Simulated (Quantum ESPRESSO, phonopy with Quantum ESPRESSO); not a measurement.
# KCl (Pm-3m): linear response and finite displacements, part 2 of 4

Wanted: force constants of KCl (Pm-3m) by two methods.

Quantum ESPRESSO 7.5; DFT LDA, scalar-relativistic, plane waves, PseudoDojo norm-conserving pseudopotentials.

So far. Step 2 (A probe with smearing): A gap of 4.4 eV opens on this mesh, so the crystal is taken as an insulator; the start stands at -3.2 GPa. Step 4 (Self-consistent run for the response): The cell stands at -0.005 GPa, close enough for phonons. The relaxed cell has a = 3.635 Å (conventional setting).

### Step 5. Linear response on the mesh

Linear response treats each wavevector in the unit cell, with no supercell; the 2×2×2 mesh fixes the range of the force constants to be had.

File ph.in:

```
phonons
&INPUTPH
  prefix = 'x'
  outdir = './tmp'
  fildyn = 'x.dyn'
  tr2_ph = 1.0d-18
  epsil  = .true.
  ldisp  = .true.
  nq1    = 2
  nq2    = 2
  nq3    = 2
/
```

Run with:

```
OMP_NUM_THREADS=1 mpirun -n 2 ph.x -nk 2 -in ph.in > ph.out
```

Numbers of over 12 decimals in the logs are rounded to 6 here.

What it wrote:

```text
[banners, grids, parts of the stress and lines that vanish by symmetry left out]
[banner, memory and clock lines left out]
Program PHONON v.7.5

     ./tmp/x.save/

     IMPORTANT: XC functional enforced from input :
     Exchange-correlation= PW
                           (   1   4   0   0   0   0   0)
     Any further DFT definition will be discarded
     Please, verify this is what you really want

     G-vector sticks info

     Reading collected, re-writing distributed wavefunctions in ./tmp/

     Dynamical matrices for ( 2, 2, 2)  uniform grid of q-points
     (   4 q-points):
       N         xq(1)         xq(2)         xq(3)
       1   0.000000000   0.000000000   0.000000000
       2   0.000000000   0.000000000  -0.500000000
       3   0.000000000  -0.500000000  -0.500000000
       4  -0.500000000  -0.500000000  -0.500000000

     Number and degeneracy of irreps per q-point
       N         xq(1)         xq(2)         xq(3)   N irreps
       1   0.000000000   0.000000000   0.000000000       2
        3   3
       2   0.000000000   0.000000000  -0.500000000       4
[...]
3   0.000000000  -0.500000000  -0.500000000       4
[...]
4  -0.500000000  -0.500000000  -0.500000000       2
        3   3

     Calculation of q =    0.0000000   0.0000000   0.0000000

     phonons

     bravais-lattice index     =            0
     lattice parameter (alat)  =       6.8699  a.u.
     unit-cell volume          =     324.2241 (a.u.)^3
     number of atoms/cell      =            2
     number of atomic types    =            2
     kinetic-energy cut-off    =      72.0000  Ry
     charge density cut-off    =     288.0000  Ry
     convergence threshold     =      1.0E-18
     beta                      =       0.7000
     number of iterations used =            4
     Exchange-correlation= PW
                           (   1   4   0   0   0   0   0)

     celldm(1)=    6.86987  celldm(2)=    0.00000  celldm(3)=    0.00000
     celldm(4)=    0.00000  celldm(5)=    0.00000  celldm(6)=    0.00000

     crystal axes: (cart. coord. in units of alat)
               a(1) = (  1.0000  0.0000  0.0000 )
               a(2) = (  0.0000  1.0000  0.0000 )
               a(3) = (  0.0000  0.0000  1.0000 )

     reciprocal axes: (cart. coord. in units 2 pi/alat)
               b(1) = (  1.0000  0.0000  0.0000 )
               b(2) = (  0.0000  1.0000  0.0000 )
               b(3) = (  0.0000  0.0000  1.0000 )

     Atoms inside the unit cell:

     Cartesian axes

     site n.  atom      mass           positions (alat units)
        1  K      39.0983   tau(    1) = (    0.00000    0.00000    0.00000  )
        2  Cl     35.4500   tau(    2) = (    0.50000    0.50000    0.50000  )

     Computing dynamical matrix for
                    q = (   0.0000000   0.0000000   0.0000000 )

     49 Sym.Ops. (with q -> -q+G )

     G cutoff =  344.2941  (  26865 G-vectors)     FFT grid: ( 40, 40, 40)
     number of k points=    20

     PseudoPot. # 1 for K  read from file:
     ./pseudo/K.upf
     Pseudo is Norm-conserving + core correction, Zval =  9.0

     PseudoPot. # 2 for Cl read from file:
     ./pseudo/Cl.upf
     Pseudo is Norm-conserving + core correction, Zval =  7.0

     Mode symmetry, O_h (m-3m)  point group:

     Electric field:
     Dielectric constant
     Born effective charges in two ways

     Atomic displacements:
     There are    2 irreducible representations

     Representation     1      3 modes -  To be done

     Representation     2      3 modes -  To be done

     Alpha used in Ewald sum =   2.8000

     Electric Fields Calculation

      thresh= 1.000E-02 alpha_mix =  0.700 |ddv_scf|^2 =  1.350E-07

      [... iterations left out ...]
      thresh= 8.889E-10 alpha_mix =  0.700 |ddv_scf|^2 =  3.254E-20

     End of electric fields calculation

          Dielectric constant in cartesian axis

          (       2.835250881       0.000000000       0.000000000 )
          (       0.000000000       2.835250881       0.000000000 )
          (       0.000000000       0.000000000       2.835250881 )

          Effective charges (d Force / dE) in cartesian axis without acoustic sum rule applied (asr)

           atom    1  K     Mean Z*:        1.18480
      Ex  (        1.18480        0.00000        0.00000 )
      Ey  (        0.00000        1.18480        0.00000 )
      Ez  (        0.00000        0.00000        1.18480 )
           atom    2  Cl    Mean Z*:       -1.18882
      Ex  (       -1.18882        0.00000        0.00000 )
      Ey  (        0.00000       -1.18882        0.00000 )
      Ez  (        0.00000        0.00000       -1.18882 )

          Effective charges Sum: Mean:       -0.00402
             -0.00402        0.00000        0.00000
              0.00000       -0.00402        0.00000
              0.00000        0.00000       -0.00402

          Effective charges (d Force / dE) in cartesian axis with asr applied:
           atom    1  K     Mean Z*:        1.18681
      E*x (        1.18681        0.00000        0.00000 )
      E*y (        0.00000        1.18681        0.00000 )
      E*z (        0.00000        0.00000        1.18681 )
           atom    2  Cl    Mean Z*:       -1.18681
      E*x (       -1.18681        0.00000        0.00000 )
      E*y (        0.00000       -1.18681        0.00000 )
      E*z (        0.00000        0.00000       -1.18681 )

     Representation #   1 modes #   1   2   3

     Self-consistent Calculation

      thresh= 1.000E-02 alpha_mix =  0.700 |ddv_scf|^2 =  3.870E-07

      [... iterations left out ...]
      thresh= 1.023E-09 alpha_mix =  0.700 |ddv_scf|^2 =  8.756E-20

     End of self-consistent calculation

     Convergence has been achieved

     Representation #   2 modes #   4   5   6

     Self-consistent Calculation

[...]
[... iterations left out ...]
[...]
End of self-consistent calculation

     Convergence has been achieved

     Number of q in the star =    1
     List of q in the star:
[...]
Dielectric constant in cartesian axis

          (       2.835250881       0.000000000       0.000000000 )
          (       0.000000000       2.835250881       0.000000000 )
          (       0.000000000       0.000000000       2.835250881 )

          Effective charges (d Force / dE) in cartesian axis without acoustic sum rule applied (asr)

           atom    1  K     Mean Z*:        1.18480
      Ex  (        1.18480        0.00000        0.00000 )
      Ey  (        0.00000        1.18480        0.00000 )
      Ez  (        0.00000        0.00000        1.18480 )
           atom    2  Cl    Mean Z*:       -1.18882
      Ex  (       -1.18882        0.00000        0.00000 )
      Ey  (        0.00000       -1.18882        0.00000 )
      Ez  (        0.00000        0.00000       -1.18882 )

          Effective charges Sum: Mean:       -0.00402
             -0.00402        0.00000        0.00000
              0.00000       -0.00402        0.00000
              0.00000        0.00000       -0.00402

          Effective charges (d Force / dE) in cartesian axis with asr applied:
           atom    1  K     Mean Z*:        1.18681
      E*x (        1.18681        0.00000        0.00000 )
      E*y (        0.00000        1.18681        0.00000 )
      E*z (        0.00000        0.00000        1.18681 )
           atom    2  Cl    Mean Z*:       -1.18681
      E*x (       -1.18681        0.00000        0.00000 )
      E*y (        0.00000       -1.18681        0.00000 )
      E*z (        0.00000        0.00000       -1.18681 )

          Effective charges (d P / du) in cartesian axis

           atom      1K
      Px  (        1.18480        0.00000        0.00000 )
      Py  (        0.00000        1.18480        0.00000 )
      Pz  (        0.00000        0.00000        1.18480 )
           atom      2Cl
      Px  (       -1.18882        0.00000        0.00000 )
      Py  (        0.00000       -1.18882        0.00000 )
      Pz  (        0.00000        0.00000       -1.18882 )

     Diagonalizing the dynamical matrix

     q = (    0.000000000   0.000000000   0.000000000 )

 **************************************************************************
     freq (    1) =      -0.031087 [THz] =      -1.036942 [cm-1]
     freq (    2) =      -0.031087 [THz] =      -1.036942 [cm-1]
     freq (    3) =      -0.031087 [THz] =      -1.036942 [cm-1]
     freq (    4) =       4.085133 [THz] =     136.265366 [cm-1]
     freq (    5) =       4.085133 [THz] =     136.265366 [cm-1]
     freq (    6) =       4.085133 [THz] =     136.265366 [cm-1]
 **************************************************************************

     Mode symmetry, O_h (m-3m)  point group:

     freq (   1-   3) =         -1.0  [cm-1]   --> T_1u G_15  G_4- I
     freq (   4-   6) =        136.3  [cm-1]   --> T_1u G_15  G_4- I

     Calculation of q =    0.0000000   0.0000000  -0.5000000
     [... set-up and bands at k+q left out ...]

     Mode symmetry, D_4h(4/mmm) point group:

     Atomic displacements:
     There are    4 irreducible representations

     Representation     1      1 modes -  To be done

     Representation     2      2 modes -  To be done

[...]
Message from routine init_vloc:
     Interpolation table for Vloc re-allocated

     Alpha used in Ewald sum =   2.8000

     Representation #   1 mode #   1

     Self-consistent Calculation

[...]
[... iterations left out ...]
[...]
End of self-consistent calculation

     Convergence has been achieved

     Representation #   2 modes #   2   3

     Self-consistent Calculation

[...]
End of self-consistent calculation

     Convergence has been achieved

     Representation #   3 mode #   4

[...]
Convergence has been achieved

     Representation #   4 modes #   5   6

[...]
Convergence has been achieved

     Number of q in the star =    3
     List of q in the star:
[...]
Diagonalizing the dynamical matrix

     q = (    0.000000000   0.000000000  -0.500000000 )

 **************************************************************************
     freq (    1) =       2.611589 [THz] =      87.113233 [cm-1]
     freq (    2) =       2.611589 [THz] =      87.113233 [cm-1]
     freq (    3) =       2.891950 [THz] =      96.465057 [cm-1]
     freq (    4) =       2.891950 [THz] =      96.465057 [cm-1]
     freq (    5) =       5.153527 [THz] =     171.903142 [cm-1]
     freq (    6) =       5.329991 [THz] =     177.789370 [cm-1]
 **************************************************************************

     Mode symmetry, D_4h(4/mmm) point group:

     freq (   1-   2) =         87.1  [cm-1]   --> E_u  X_5' M_5'
     freq (   3-   4) =         96.5  [cm-1]   --> E_g  X_5  M_5
     freq (   5-   5) =        171.9  [cm-1]   --> A_2u X_4' M_4'
     freq (   6-   6) =        177.8  [cm-1]   --> A_1g X_1  M_1

     Calculation of q =    0.0000000  -0.5000000  -0.5000000
     [... set-up and bands at k+q left out ...]

     Mode symmetry, D_4h(4/mmm) point group:

     Atomic displacements:
     There are    4 irreducible representations

[...]
Alpha used in Ewald sum =   2.8000

     Representation #   1 mode #   1

[...]
Convergence has been achieved

     Representation #   2 mode #   2

[...]
Convergence has been achieved

     Representation #   3 modes #   3   4

[...]
Convergence has been achieved

     Representation #   4 modes #   5   6

[...]
Convergence has been achieved

     Number of q in the star =    3
     List of q in the star:
[...]
3  -0.500000000   0.000000000  -0.500000000

     Diagonalizing the dynamical matrix

     q = (    0.000000000  -0.500000000  -0.500000000 )

 **************************************************************************
     freq (    1) =       2.405684 [THz] =      80.244985 [cm-1]
     freq (    2) =       2.549203 [THz] =      85.032275 [cm-1]
     freq (    3) =       3.484420 [THz] =     116.227734 [cm-1]
     freq (    4) =       3.484420 [THz] =     116.227734 [cm-1]
     freq (    5) =       5.076322 [THz] =     169.327873 [cm-1]
     freq (    6) =       5.076322 [THz] =     169.327873 [cm-1]
 **************************************************************************

     Mode symmetry, D_4h(4/mmm) point group:

     freq (   1-   1) =         80.2  [cm-1]   --> A_2u X_4' M_4'
     freq (   2-   2) =         85.0  [cm-1]   --> B_1u X_2' M_2'
     freq (   3-   4) =        116.2  [cm-1]   --> E_u  X_5' M_5'
     freq (   5-   6) =        169.3  [cm-1]   --> E_u  X_5' M_5'

     Calculation of q =   -0.5000000  -0.5000000  -0.5000000
     [... set-up and bands at k+q left out ...]

     Mode symmetry, O_h (m-3m)  point group:

     Atomic displacements:
     There are    2 irreducible representations

     Representation     1      3 modes -  To be done

     Representation     2      3 modes -  To be done

     Alpha used in Ewald sum =   2.8000

     Representation #   1 modes #   1   2   3

     Self-consistent Calculation

[...]
[... iterations left out ...]
[...]
End of self-consistent calculation

     Convergence has been achieved

     Representation #   2 modes #   4   5   6

     Self-consistent Calculation

      thresh= 1.000E-02 alpha_mix =  0.700 |ddv_scf|^2 =  1.579E-06

      [... iterations left out ...]
      thresh= 1.564E-10 alpha_mix =  0.700 |ddv_scf|^2 =  6.971E-21

     End of self-consistent calculation

     Convergence has been achieved

     Number of q in the star =    1
     List of q in the star:
          1  -0.500000000  -0.500000000  -0.500000000

     Diagonalizing the dynamical matrix

     q = (   -0.500000000  -0.500000000  -0.500000000 )

 **************************************************************************
     freq (    1) =       3.852601 [THz] =     128.508937 [cm-1]
     freq (    2) =       3.852601 [THz] =     128.508937 [cm-1]
     freq (    3) =       3.852601 [THz] =     128.508937 [cm-1]
     freq (    4) =       4.594613 [THz] =     153.259780 [cm-1]
     freq (    5) =       4.594613 [THz] =     153.259780 [cm-1]
     freq (    6) =       4.594613 [THz] =     153.259780 [cm-1]
 **************************************************************************

     Mode symmetry, O_h (m-3m)  point group:

     freq (   1-   3) =        128.5  [cm-1]   --> T_1u G_15  G_4-
     freq (   4-   6) =        153.3  [cm-1]   --> T_2g G_25' G_5+
```

Run time: 7.7 min. Hardware: 2 MPI ranks of Arm Neoverse V2, shared host.

Numbers from this step:

| Item | Value |
| --- | --- |
| miss of the charge sum rule | 0.004020 e |
| largest acoustic frequency at the zone centre before the sum rule | -1.04 cm⁻¹ |
| highest optical zone-centre mode (no LO-TO term) | 136.3 cm⁻¹ |
| lowest optical zone-centre mode | 136.3 cm⁻¹ |
| mean high-frequency dielectric constant | 2.835 |
| largest Born charge in size (third of the trace) | 1.189 e |
| lowest mode on the q mesh (acoustic ones at the zone centre apart) | 80.24 cm⁻¹ |

Frequencies (cm⁻¹) at each irreducible wavevector; negative means imaginary. Frequencies by wavevector:

| q (fractions) | star | mode 1 | mode 2 | mode 3 | mode 4 | mode 5 | mode 6 |
| --- | --- | --- | --- | --- | --- | --- | --- |
| 0 0 0 | 1 | -1.04 | -1.04 | -1.04 | 136.3 | 136.3 | 136.3 |
| 0 0 -0.5 | 3 | 87.11 | 87.11 | 96.47 | 96.47 | 171.9 | 177.8 |
| 0 -0.5 -0.5 | 3 | 80.24 | 85.03 | 116.2 | 116.2 | 169.3 | 169.3 |
| -0.5 -0.5 -0.5 | 1 | 128.5 | 128.5 | 128.5 | 153.3 | 153.3 | 153.3 |

Optical modes; normalised displacements of the dynamical-matrix file. Modes at Γ, with each element's share of the kinetic energy:

| mode | frequency (cm⁻¹) | symmetry | K % | Cl % |
| --- | --- | --- | --- | --- |
| 1 | 136.3 | T1u | 48 | 52 |
| 2 | 136.3 | T1u | 48 | 52 |
| 3 | 136.3 | T1u | 48 | 52 |

Displacements in mode 1 (136.3 cm⁻¹), the largest set to 1:
```
K1   0.00  0.00 -0.91
Cl2  0.00  0.00  1.00
```

Born charge (rows field, columns displacement), before the sum rule (e), principal values of the symmetric part by kind of site:

| atom | atoms with these values | low | middle | high | mean |
| --- | --- | --- | --- | --- | --- |
| K1 | 1 | 1.18 | 1.18 | 1.18 | 1.18 |
| Cl2 | 1 | -1.19 | -1.19 | -1.19 | -1.19 |

In full for K1:

```
1.18 0.00 0.00
0.00 1.18 0.00
0.00 0.00 1.18
```

High-frequency dielectric tensor:

```
2.84 0.00 0.00
0.00 2.84 0.00
0.00 0.00 2.84
```

The acoustic modes at Γ come out as far as 1.0 cm⁻¹ from zero, where they should vanish, a small numerical error; the Born charges miss their sum rule by 0.0040 e, which is good.

### Step 6. Force constants in real space

The dynamical matrices of the mesh are Fourier-transformed to force constants in real space, after the long-range dipole part is taken out.

File q2r.in:

```
&INPUT
  fildyn = 'x.dyn'
  zasr   = 'simple'
  flfrc  = 'x.fc'
/
```

Run with:

```
q2r.x < q2r.in > q2r.out
```

What it wrote:

```text
[banners, grids, parts of the stress and lines that vanish by symmetry left out]
[banner, memory and clock lines left out]
Program Q2R v.7.5

  reading grid info from file x.dyn0

  reading force constants from file x.dyn1
 macroscopic fields = T
   2.83525   0.00000   0.00000
   0.00000   2.83525   0.00000
[...]
na=            1
[...]
na=            2
[...]
0.00000  -1.18882   0.00000
   0.00000   0.00000  -1.18882
  alpha Ewald:    1.195466
  nqs=            1
 q=   0.00000000  0.00000000  0.00000000
  reading force constants from file x.dyn2
  alpha Ewald:    1.195466
  nqs=            3
 q=   0.00000000  0.00000000 -0.50000000
[...]
reading force constants from file x.dyn3
  alpha Ewald:    1.195466
  nqs=            3
[...]
q=  -0.50000000  0.00000000 -0.50000000
  reading force constants from file x.dyn4
  alpha Ewald:    1.195466
  nqs=            1
 q=  -0.50000000 -0.50000000 -0.50000000

      q-space grid ok, #points =    8

      fft-check success (sum of imaginary terms < 10^-12)
```

The job ended after 0.48 s (1 thread).

### Step 7. Interpolated phonon bands

From the force constants any wavevector is cheap; points of the mesh come back as solved, but for the sum rule and, in polar crystals, the LO-TO term at Γ; the rest is interpolation.

File matdyn.in:

```
&INPUT
  asr              = 'simple'
  flfrc            = 'x.fc'
  flfrq            = 'x.freq'
  flvec            = 'x.modes'
  q_in_band_form   = .true.
  q_in_cryst_coord = .true.
/
8
  0.0000000   0.0000000   0.0000000  12  ! GAMMA
  0.0000000   0.5000000   0.0000000  12  ! X
  0.5000000   0.5000000   0.0000000  12  ! M
  0.0000000   0.0000000   0.0000000  12  ! GAMMA
  0.5000000   0.5000000   0.5000000  12  ! R
  0.0000000   0.5000000   0.0000000   1  ! X
  0.5000000   0.5000000   0.5000000  12  ! R
  0.5000000   0.5000000   0.0000000   1  ! M
```

Run with:

```
matdyn.x -in matdyn.in > matdyn.out
```

What it wrote:

```text
[banner, memory and clock lines left out]
Program MATDYN v.7.5

 mass for atomic type   1 not given; uses mass from file x.fc
 mass for atomic type   2 not given; uses mass from file x.fc
```

The job ended after 0.51 s (1 thread).

This step gave:

- lowest frequency on the path: 0 cm⁻¹

Matdyn.x, sum rule simple. The phonon branches at the labelled points (cm⁻¹):

| point | branch 1 | branch 2 | branch 3 | branch 4 | branch 5 | branch 6 |
| --- | --- | --- | --- | --- | --- | --- |
| Γ | 0 | 0 | 0 | 136 | 136 | 214 |
| halfway | 48 | 48 | 103 | 124 | 124 | 207 |
| X | 87 | 87 | 96 | 96 | 172 | 178 |
| halfway | 84 | 91 | 110 | 124 | 159 | 169 |
| M | 80 | 85 | 116 | 116 | 169 | 169 |
| halfway | 60 | 83 | 114 | 122 | 154 | 175 |
| Γ | 0 | 0 | 0 | 136 | 136 | 214 |
| halfway | 90 | 90 | 130 | 143 | 143 | 153 |
| R | 128 | 128 | 128 | 153 | 153 | 153 |
| halfway | 107 | 108 | 119 | 124 | 152 | 164 |
| X | 87 | 87 | 96 | 96 | 172 | 178 |
| jump to R | 128 | 128 | 128 | 153 | 153 | 153 |
| halfway | 107 | 120 | 120 | 124 | 163 | 163 |
| M | 80 | 85 | 116 | 116 | 169 | 169 |

The phonon branches as a text plot (rows in cm⁻¹):

```
    210 |****                   *****
    201 |    *                 *
    192 |     *               *      *
    183 |      *             *        *
    174 |       ****                                   ***
    165 |      * ** *********          *           *****    *****
    156 |          **     ***           * *************   **
    147 |     *              **         ******  **         *
    138 |**               ***  *********          *
    129 |  *        *    *    ***       ***   ***  *      ***
    121 |   **     * ****    *         *   ***  ******     ******
    112 |     *   * **  ***               *       *** *     **
    103 |   *  * * *       ***        *  *          ****      *
     94 |       *****     * *           *             ****    **
     85 |      ***********    *                         **     **
     76 |               ****         * *
     67 |  *  *             ** *      *
     58 |    *                *     *
     49 |   *                *  *    *
     40 | *                   **
     31 |  *                   **  **
     22 |*                      **
     13 | *                      * *
      4 |*                        *
         Γ      X      M          Γ            R        X|R     M
```

All branches are real along the path.

(Continued in part 3 of 4.)

[Host names and launcher messages were left out of these logs when they were recorded.]

[Logs are printed without paths, hosts, clocks, repeated set-up lines and the standing remarks that a program may print on its own settings, such as how far it seeks lower states.]

[Hosts, paths, dates, database ids (printed as entryN), source tags and the programs' standing remarks are cut or masked in the printed files.]
